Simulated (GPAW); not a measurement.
Entries from a set of simulations; values are calculated unless marked as measured.

```cif
data_nacoo2
_symmetry_space_group_name_H-M 'R-3m:H'
_symmetry_Int_Tables_number 166
_cell_length_a 2.8814
_cell_length_b 2.8814
_cell_length_c 15.4400
_cell_angle_alpha 90.000
_cell_angle_beta 90.000
_cell_angle_gamma 120.000
_cell_volume 111.01
loop_
_atom_site_label
_atom_site_type_symbol
_atom_site_symmetry_multiplicity
_atom_site_Wyckoff_symbol
_atom_site_fract_x
_atom_site_fract_y
_atom_site_fract_z
_atom_site_occupancy
Na1 Na 3 a 0.00000 0.00000 0.00000 1
Co1 Co 3 b 0.66667 0.33333 0.83333 1
O1 O 6 c 0.33333 0.66667 0.89726 1
_calc_subject 'NaCoO2 (R-3m): one start, several treatments of the self-energy'
_calc_method 'DFT, LDA, plane waves, PAW (and 3 further levels or steps)'
_calc_program 'GPAW 26.7.0'
_calc_settings_of_one_run 'cutoff 600 eV, GPAW PAW setups 1.2.1 data release, 4×4×4 k-mesh, nbands 134'
_calc_cost '4 runs, 2.2 min in all on 4 MPI ranks of Arm Neoverse V2, shared host (the runs of this entry)'
_calc_notes 'This run has no spin polarisation, although Co can carry a moment. The cell and positions are those that the Materials Project relaxed with its own functionals (PBE, PBE+U or r2SCAN), kept fixed. Bands and cutoff are finite, so the gap is not at the basis limit. The miss can reach some tenths of an eV and take either sign; the mesh is an error of its own. The program warns of a poor linear fit in the extrapolation of some level, so the extrapolated values are rough. The 4×4×4 mesh is coarse for this cell, which bears on the long-range parts of exchange and screening. The runs have no spin polarisation. For a closed low-spin shell that is the natural state; where a d or f shell is open it is a constraint, and the gap is then not the crystal’s own.'
_calc_one_shot_hse06 '3.744 eV'
_calc_g0w0_extrapolated_in_the_cutoff '1.614 eV'
_calc_one_shot_hartree_fock '15.046 eV'
_calc_known_limits 'not at the basis limit; no spin polarisation; d states lean on the start; coarse k mesh'
```

[Paths, hosts, dates, memory and timing lines, banners, echoed tables and standing remarks are left out of the program output.]

[Logs are printed without paths, hosts, clocks, repeated set-up lines and the standing remarks that a program may print on its own settings, such as how far it seeks lower states.]

[Runs of the session that timed out or met a known fault of the program may be left out.]

[Hosts, paths, dates, database ids (printed as entryN), source tags and the programs' standing remarks are cut or masked in the printed files.]
